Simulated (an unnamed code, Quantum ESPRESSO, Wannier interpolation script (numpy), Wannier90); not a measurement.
# NiPt: anomalous Hall and Nernst conductivities from Wannier functions, part 3 of 4

How large a transverse current does the Berry curvature of NiPt drive, and how does it follow the filling?

Quantum ESPRESSO and Wannier90; PBE, plane waves, spinors with spin–orbit coupling; Wannier interpolation.

So far. Step 2 (Self-consistent run): The run ends ferromagnetic, in the typed pattern.

### 9. Berry-phase sums

Level of this step: Wannier interpolation of PBE plane-wave DFT on spinors with spin-orbit coupling, PseudoDojo norm-conserving fully relativistic potentials; rigid bands, intrinsic parts; majority spin along the axis (Wannier interpolation script (numpy)).

The Berry curvature peaks sharply where spin–orbit coupling splits states near the Fermi energy, so the sum is repeated on finer meshes, and a temperature smooths the occupation step.

A script takes Wannier90's subspace and gauge as they are, with no iterations of its own, and reads the exact spin matrices. Pairs of states closer than 0.02 eV are damped in the spin and orbital sums (the key broadening serves the optics alone). Meshes are rounded to multiples of the Wannier mesh, and the results are averaged over the point group, which imposes its zeros and equalities. The key l_leaves_out drops the listed p shells from the orbital operator. Vectors are given as (σ_yz, σ_zx, σ_xy). The axis is that of the majority spin, which the programs print as a positive magnetization (up less down electrons); the magnetic moment of electrons points against their spin, so papers that count along it give the other sign.

berry.in

```
seed = w
model = wannier90
reduce_mesh = true
fermi_energy = 21.19954
temperature = 300
threads = 2
electrons = 20
moments = 0.000 -0.000 0.740  -0.000 0.000 0.333
meshes = 20 20 16  45 45 36  65 65 52
outer_window = 11.27 68.41
frozen_window = 11.27 24.2
l_leaves_out = 2 5  # p shells of the metals
broadening = 0.1
plane = -0.5 -0.0 -0.5  1 0 0  0 0 1
plane_points = 61
node_window = 0.2
node_mesh = 14
```

Command:

```console
$ python berry.py berry.in
```

The program printed:

```text
Wannier interpolation of Berry-phase quantities

 bands 74, functions 36, k-points 100 (5 5 4), neighbours 6
 states in the outer window: 66 to 73; frozen: 20 to 24
 subspace: Omega_I = 22.5129 A^2 [...]; least singular value of the projections 1.56e-01; [...]; share on the trial orbitals 0.9830
 total spread 40.4454 A^2
   n      centre (A)                     spread (A^2)
   1    1.3550    1.3550    1.7892     1.4266
   2    1.3550    1.3550    1.7892     1.4337
   3    1.3550    1.3550    1.7892     1.4678
   4    1.3550    1.3550    1.7892     1.4765
   5    1.3550    1.3550    1.7892     1.4503
   6    1.3550    1.3550    1.7892     1.4524
[...]
sums are averaged over 16 operations of the point group (8 with time reversal)
 Fermi level of the model for 20 electrons at 300 K: 21.2028 eV (+3 meV from the typed one)
 model ready after 9 s

 anomalous Hall conductivity at the Fermi level (S/cm)
   mesh            T = 0: yz          zx          xy    |  T: yz          zx          xy       seconds   points summed
   20   20   16          0.0         0.0      1133.7  |         0.0         0.0      1177.4       9.7      6400
   45   45   36          0.0         0.0      1368.8  |         0.0         0.0      1209.0      11.2      7500
   65   65   52          0.0         0.0      1219.5  |         0.0         0.0      1212.7      28.8     19600
 mesh 20 20 16: spin Hall z:xy x:yz y:zx    1732.0    2347.7    2116.1; orbital    1965.9    1577.7    1399.9; Nernst   0.000   0.000  -0.787
 mesh 45 45 36: spin Hall z:xy x:yz y:zx    1693.8    2267.8    2084.8; orbital    2030.0    1553.3    1379.4; Nernst   0.000   0.000  -0.710
 mesh 65 65 52: spin Hall z:xy x:yz y:zx    1681.2    2273.7    2109.4; orbital    2035.5    1499.1    1374.0; Nernst   0.000   0.000  -0.972
 largest part removed by the averaging on the shifted mesh 20 20 16 (noise of model and mesh): ahc 20, shc 103, ohc 101

 at the Fermi level, T = 300 K: states below 20.000, density of states 3.046 /eV a cell
 anomalous Nernst conductivity yz zx xy (A/(m K)):     0.000     0.000    -0.972
 plasma energies xx yy zz (eV):    5.845    5.845    5.160
 spin moment of the model (muB):    0.000    0.000    0.991
 orbital moment about the atoms (muB):   0.0000   0.0000   0.1160
 spin Hall conductivity ((hbar/e) S/cm); rows current, columns field
   x         0.0        0.0        0.0
             0.0        0.0     2273.7
             0.0    -2109.4        0.0
   y         0.0        0.0    -2273.7
             0.0        0.0        0.0
          2109.4        0.0        0.0
   z         0.0     1681.2        0.0
         -1681.2        0.0        0.0
             0.0        0.0        0.0
 orbital (atom-centred) Hall conductivity ((hbar/e) S/cm); rows current, columns field
   x         0.0        0.0        0.0
             0.0        0.0     1499.1
             0.0    -1374.0        0.0
   y         0.0        0.0    -1499.1
             0.0        0.0        0.0
          1374.0        0.0        0.0
   z         0.0     2035.5        0.0
         -2035.5        0.0        0.0
             0.0        0.0        0.0
[...]
curvature map on 61 x 61 points: largest |Omega| x y z (A^2)     1008.8        0.0      578.1

 touching points of neighbouring bands within 0.2 eV: 40 found (12 s; the search isn't exhaustive)
    k (fractional)              lower band  E-EF (eV)  Chern number
  -0.1247   0.3626   0.0000       21       0.046 line or unresolved
   0.3626  -0.1247   0.0000       21       0.046 line or unresolved
   0.0845  -0.3467   0.0000       21      -0.043 line or unresolved
  -0.3467   0.0845   0.0000       21      -0.043 line or unresolved
  -0.4840   0.0000   0.4243       18      -0.171       -1
   0.0000  -0.4840   0.4243       18      -0.171       -1
   0.4999   0.5000   0.1020       16      -0.004       +2
   0.0000   0.2563   0.4440       21      -0.017       +1
   0.2563   0.0000   0.4440       21      -0.017       +1
   0.0213  -0.4734  -0.5000       20       0.055 line or unresolved
  -0.4734   0.0213  -0.5000       20       0.055 line or unresolved
  -0.3253  -0.3568   0.0000       19      -0.159 line or unresolved
  -0.0601  -0.3386   0.0000       21      -0.086 line or unresolved
  -0.3386  -0.0601   0.0000       21      -0.086 line or unresolved
  -0.5000   0.0000  -0.2862       20       0.127       +1
   0.0000  -0.5000  -0.2862       20       0.127       +1
  -0.3292   0.0009   0.0000       21      -0.136 line or unresolved
   0.0009  -0.3292   0.0000       21      -0.136 line or unresolved
   0.0048   0.2490   0.5000       23       0.170 line or unresolved
   0.2490   0.0048   0.5000       23       0.170 line or unresolved
   0.3682   0.3802   0.0000       20       0.125 line or unresolved
  -0.3318   0.4334   0.0000       18       0.002 line or unresolved
   0.4334  -0.3318   0.0000       18       0.002 line or unresolved
  -0.4840   0.0000  -0.4243       18      -0.171       +1
   0.0000  -0.4840  -0.4243       18      -0.171       +1
   0.5000   0.0000   0.2862       20       0.127       -1
   0.0000   0.5000   0.2862       20       0.127       -1
   0.0287   0.3315   0.0000       21      -0.124 line or unresolved
   0.3315   0.0287   0.0000       21      -0.124 line or unresolved
   0.3729   0.1492   0.0000       21       0.108 line or unresolved
   0.1492   0.3729   0.0000       21       0.108 line or unresolved
   0.3442  -0.0776   0.0000       21      -0.056 line or unresolved
  -0.0776   0.3442   0.0000       21      -0.056 line or unresolved
   0.0539   0.3369   0.0000       21      -0.095 line or unresolved
   0.3369   0.0539   0.0000       21      -0.095 line or unresolved
   0.0000   0.5000  -0.4679       19      -0.089       +1
   0.5000   0.0000  -0.4679       19      -0.089       +1
   0.0000   0.0000  -0.2635       22       0.099       -1
  -0.2142   0.0175  -0.4328       21      -0.134 line or unresolved
   0.0175  -0.2142  -0.4328       21      -0.134 line or unresolved

 done after 77 s
```

Run time: 78 s. Hardware: 2 threads of Arm Neoverse V1, shared host; peak memory 0.45 GiB.

The model follows the run's bands within 1.5 eV of the Fermi energy to 28 meV r.m.s. and 187 meV at worst, inside the 50 and 400 meV that were set as limits.

On the meshes from coarse to fine the Hall conductivity along the spin axis at 300 K reads 1177, 1209 and 1213 S/cm. The last step changes it by under 1 %, so at the Fermi energy the sum has settled for this model.

On the meshes from coarse to fine the spin Hall component z:xy at 300 K reads 1732, 1694 and 1681 (hbar/e) S/cm. The last step changes it by under 1 %, so at the Fermi energy the sum has settled for this model.

T = 300 K, mesh [65, 65, 52]. The anomalous Hall conductivity, xy by shift of the Fermi energy, zero at the neutral filling:

shift of the Fermi energy (eV), anomalous Hall conductivity, xy (S/cm) and a bar from the least value:
```
    -1.50        262 #####################
    -1.40       -318 ##################
    -1.35       -340 ##################
    -1.25       -160 ###################
    -1.20         44 ####################
    -1.10         73 ####################
    -1.00       -731 ###############
    -0.95      -1120 #############
    -0.85      -2101 #######
    -0.75      -3030 #
    -0.70      -3275 
    -0.60      -3026 #
    -0.55      -2534 ####
    -0.45      -2084 #######
    -0.35      -1483 ###########
    -0.30      -1048 #############
    -0.20       -118 ###################
    -0.10        831 #########################
    -0.05       1103 ##########################
     0.00       1213 ###########################
     0.05       1250 ###########################
     0.10       1374 ############################
     0.20       1729 ##############################
     0.30       1611 #############################
     0.35       1525 #############################
     0.45       1143 ##########################
     0.55        837 #########################
     0.60        670 ########################
     0.70        400 ######################
     0.75        337 ######################
     0.85        263 #####################
     0.95        198 #####################
     1.00        184 #####################
     1.10        166 #####################
     1.20        148 #####################
     1.25        145 #####################
     1.35        137 ####################
     1.40        136 ####################
     1.50        148 #####################
```

T = 300 K, mesh [65, 65, 52]. The spin Hall conductivity, z:xy by shift of the Fermi energy, zero at the neutral filling:

| shift of the Fermi energy (eV) | spin Hall conductivity, z:xy ((hbar/e) S/cm) |
| --- | --- |
| -1.50 | -260 |
| -1.40 | -82.5 |
| -1.35 | -57.3 |
| -1.25 | -108 |
| -1.20 | -76.6 |
| -1.10 | -246 |
| -1.00 | -163 |
| -0.95 | 133 |
| -0.85 | 752 |
| -0.75 | 1105 |
| -0.70 | 1251 |
| -0.60 | 1428 |
| -0.55 | 1420 |
| -0.45 | 1553 |
| -0.35 | 1688 |
| -0.30 | 1680 |
| -0.20 | 1484 |
| -0.10 | 1492 |
| -0.05 | 1597 |
| 0.00 | 1681 |
| 0.05 | 1703 |
| 0.10 | 1644 |
| 0.20 | 1545 |
| 0.30 | 1329 |
| 0.35 | 1214 |
| 0.45 | 1008 |
| 0.55 | 868 |
| 0.60 | 818 |
| 0.70 | 706 |
| 0.75 | 649 |
| 0.85 | 560 |
| 0.95 | 488 |
| 1.00 | 466 |
| 1.10 | 437 |
| 1.20 | 402 |
| 1.25 | 380 |
| 1.35 | 336 |
| 1.40 | 311 |
| 1.50 | 245 |

The orbital current is built from atom-centred L of d and f shells and p of p-block atoms; its size, and at times its sign, hang on that choice and on the model.

T = 300 K, mesh [65, 65, 52]. The orbital Hall conductivity, z:xy by shift of the Fermi energy, zero at the neutral filling:

| shift of the Fermi energy (eV) | orbital Hall conductivity, z:xy ((hbar/e) S/cm) |
| --- | --- |
| -1.50 | 4351 |
| -1.35 | 4414 |
| -1.20 | 4527 |
| -1.05 | 4392 |
| -0.95 | 4570 |
| -0.80 | 4022 |
| -0.65 | 3538 |
| -0.50 | 3664 |
| -0.35 | 3197 |
| -0.20 | 2315 |
| -0.05 | 2040 |
| 0.00 | 2036 |
| 0.05 | 2001 |
| 0.20 | 1790 |
| 0.35 | 1313 |
| 0.50 | 790 |
| 0.65 | 651 |
| 0.80 | 700 |
| 0.95 | 772 |
| 1.05 | 794 |
| 1.20 | 851 |
| 1.35 | 890 |
| 1.50 | 904 |

Sign(Ω) log10(1 + |Ω|/Å²), Ω along z of the filled states over k along [1.0, 0.0, 0.0] and k along [0.0, 0.0, 1.0].

Ten even steps from '0' (-1.84) to '9' (1.84), each cell a mean:
```
645546682244444444442286645546
945677776423444444324677776549
863666666642244442246666666368
861565555654314413456555565168
842455555555330033555555554248
784455555544210012445555554487
685445555443210012344555544586
563215554443211112344455512365
554324544433233332334445423455
555444444434264462434444444555
555444444333566665333444444555
555444444333566665333444444555
555444444434264462434444444555
554324544433233332334445423455
563215554443211112344455512365
685445555443210012344555544586
784455555544210012445555554487
842455555555330033555555554248
861565555654314413456555565168
863666666642244442246666666368
945677776423444444324677776549
645546682244444444442286645546
```
Columns: k along [1.0, 0.0, 0.0] from -0.5 to 0.5; rows upwards: k along [0.0, 0.0, 1.0] from -0.5 to 0.5.

Touching points found near the Fermi energy:

| k1 | k2 | k3 | lower band of the model | E - EF (eV) | Chern number (0: line or unresolved) |
| --- | --- | --- | --- | --- | --- |
| -0.1247 | 0.3626 | 0 | 21 | 0.046 | 0 |
| 0.3626 | -0.1247 | 0 | 21 | 0.046 | 0 |
| 0.0845 | -0.3467 | 0 | 21 | -0.043 | 0 |
| -0.3467 | 0.0845 | 0 | 21 | -0.043 | 0 |
| -0.484 | 0 | 0.4243 | 18 | -0.171 | -1 |
| 0 | -0.484 | 0.4243 | 18 | -0.171 | -1 |
| 0.4999 | 0.5 | 0.102 | 16 | -0.004 | 2 |
| 0 | 0.2563 | 0.444 | 21 | -0.017 | 1 |
| 0.2563 | 0 | 0.444 | 21 | -0.017 | 1 |
| 0.0213 | -0.4734 | -0.5 | 20 | 0.055 | 0 |
| -0.4734 | 0.0213 | -0.5 | 20 | 0.055 | 0 |
| -0.3253 | -0.3568 | 0 | 19 | -0.159 | 0 |
| -0.0601 | -0.3386 | 0 | 21 | -0.086 | 0 |
| -0.3386 | -0.0601 | 0 | 21 | -0.086 | 0 |
| -0.5 | 0 | -0.2862 | 20 | 0.127 | 1 |
| 0 | -0.5 | -0.2862 | 20 | 0.127 | 1 |
| -0.3292 | 9.00e-4 | 0 | 21 | -0.136 | 0 |
| 9.00e-4 | -0.3292 | 0 | 21 | -0.136 | 0 |
| 0.0048 | 0.249 | 0.5 | 23 | 0.17 | 0 |
| 0.249 | 0.0048 | 0.5 | 23 | 0.17 | 0 |
| 0.3682 | 0.3802 | 0 | 20 | 0.125 | 0 |
| -0.3318 | 0.4334 | 0 | 18 | 0.002 | 0 |
| 0.4334 | -0.3318 | 0 | 18 | 0.002 | 0 |
| -0.484 | 0 | -0.4243 | 18 | -0.171 | 1 |
| 0 | -0.484 | -0.4243 | 18 | -0.171 | 1 |
| 0.5 | 0 | 0.2862 | 20 | 0.127 | -1 |
| 0 | 0.5 | 0.2862 | 20 | 0.127 | -1 |
| 0.0287 | 0.3315 | 0 | 21 | -0.124 | 0 |
| 0.3315 | 0.0287 | 0 | 21 | -0.124 | 0 |
| 0.3729 | 0.1492 | 0 | 21 | 0.108 | 0 |
| 0.1492 | 0.3729 | 0 | 21 | 0.108 | 0 |
| 0.3442 | -0.0776 | 0 | 21 | -0.056 | 0 |
| -0.0776 | 0.3442 | 0 | 21 | -0.056 | 0 |
| 0.0539 | 0.3369 | 0 | 21 | -0.095 | 0 |
| 0.3369 | 0.0539 | 0 | 21 | -0.095 | 0 |
| 0 | 0.5 | -0.4679 | 19 | -0.089 | 1 |
| 0.5 | 0 | -0.4679 | 19 | -0.089 | 1 |
| 0 | 0 | -0.2635 | 22 | 0.099 | -1 |
| -0.2142 | 0.0175 | -0.4328 | 21 | -0.134 | 0 |
| 0.0175 | -0.2142 | -0.4328 | 21 | -0.134 | 0 |

Lorentzian half width 0.1 eV; sound only where both levels lie in the frozen window. The interband conductivity by photon energy:

| photon energy (eV) | Re xx = Re yy (S/cm) | Re zz (S/cm) | Re xy (S/cm) | Im xy (S/cm) |
| --- | --- | --- | --- | --- |
| 0.0000 | 7145 | 8009 | 1077 | 0 |
| 0.2500 | 10578 | 10698 | 690 | 1009 |
| 0.5000 | 7990 | 7497 | -119 | 846 |
| 0.7500 | 7249 | 6867 | -565 | 566 |
| 1.0000 | 7134 | 7175 | -617 | 176 |
| 1.2500 | 6879 | 6520 | -407 | -96 |
| 1.5000 | 6753 | 5891 | -314 | -107 |
| 1.7500 | 6473 | 5510 | -245 | -162 |
| 2.0000 | 5612 | 5155 | -175 | -145 |
| 2.2500 | 5522 | 4473 | -183 | -68 |
| 2.5000 | 5068 | 4303 | -249 | -147 |
| 2.7500 | 4843 | 4362 | -193 | -257 |
| 3.0000 | 4728 | 4415 | -91 | -296 |
| 3.2500 | 4468 | 4311 | 33 | -248 |
| 3.5000 | 4187 | 4266 | 28 | -153 |
| 3.7500 | 3940 | 4203 | -1 | -142 |
| 4.0000 | 3804 | 4028 | 11 | -155 |
| 4.2500 | 3517 | 3719 | 23 | -149 |
| 4.5000 | 3399 | 3512 | 31 | -138 |
| 4.7500 | 3426 | 3415 | 38 | -150 |
| 5.0000 | 3370 | 3362 | 67 | -139 |
| 5.2500 | 3349 | 3320 | 94 | -113 |
| 5.5000 | 3177 | 3192 | 102 | -98 |
| 5.7500 | 3104 | 3107 | 103 | -68 |
| 6.0000 | 3257 | 3052 | 99 | -71 |

[end of part 3 of 4]

[Logs and program files are shortened in this print: banners, set-up blocks, solver, clock and traceback lines can be left out without a mark of their own.]

[Logs are printed without paths, hosts, clocks, repeated set-up lines and the standing remarks that a program may print on its own settings, such as how far it seeks lower states.]

[Hosts, paths, dates, database ids (printed as entryN), source tags and the programs' standing remarks are cut or masked in the printed files.]

[Where a cell is said to come from a database of computed structures, the database is the Materials Project.]

[Lattice constants of own cells that a recipe calls measured were typed without a cited source.]

[This study's Quantum ESPRESSO runs used version 7.5.]
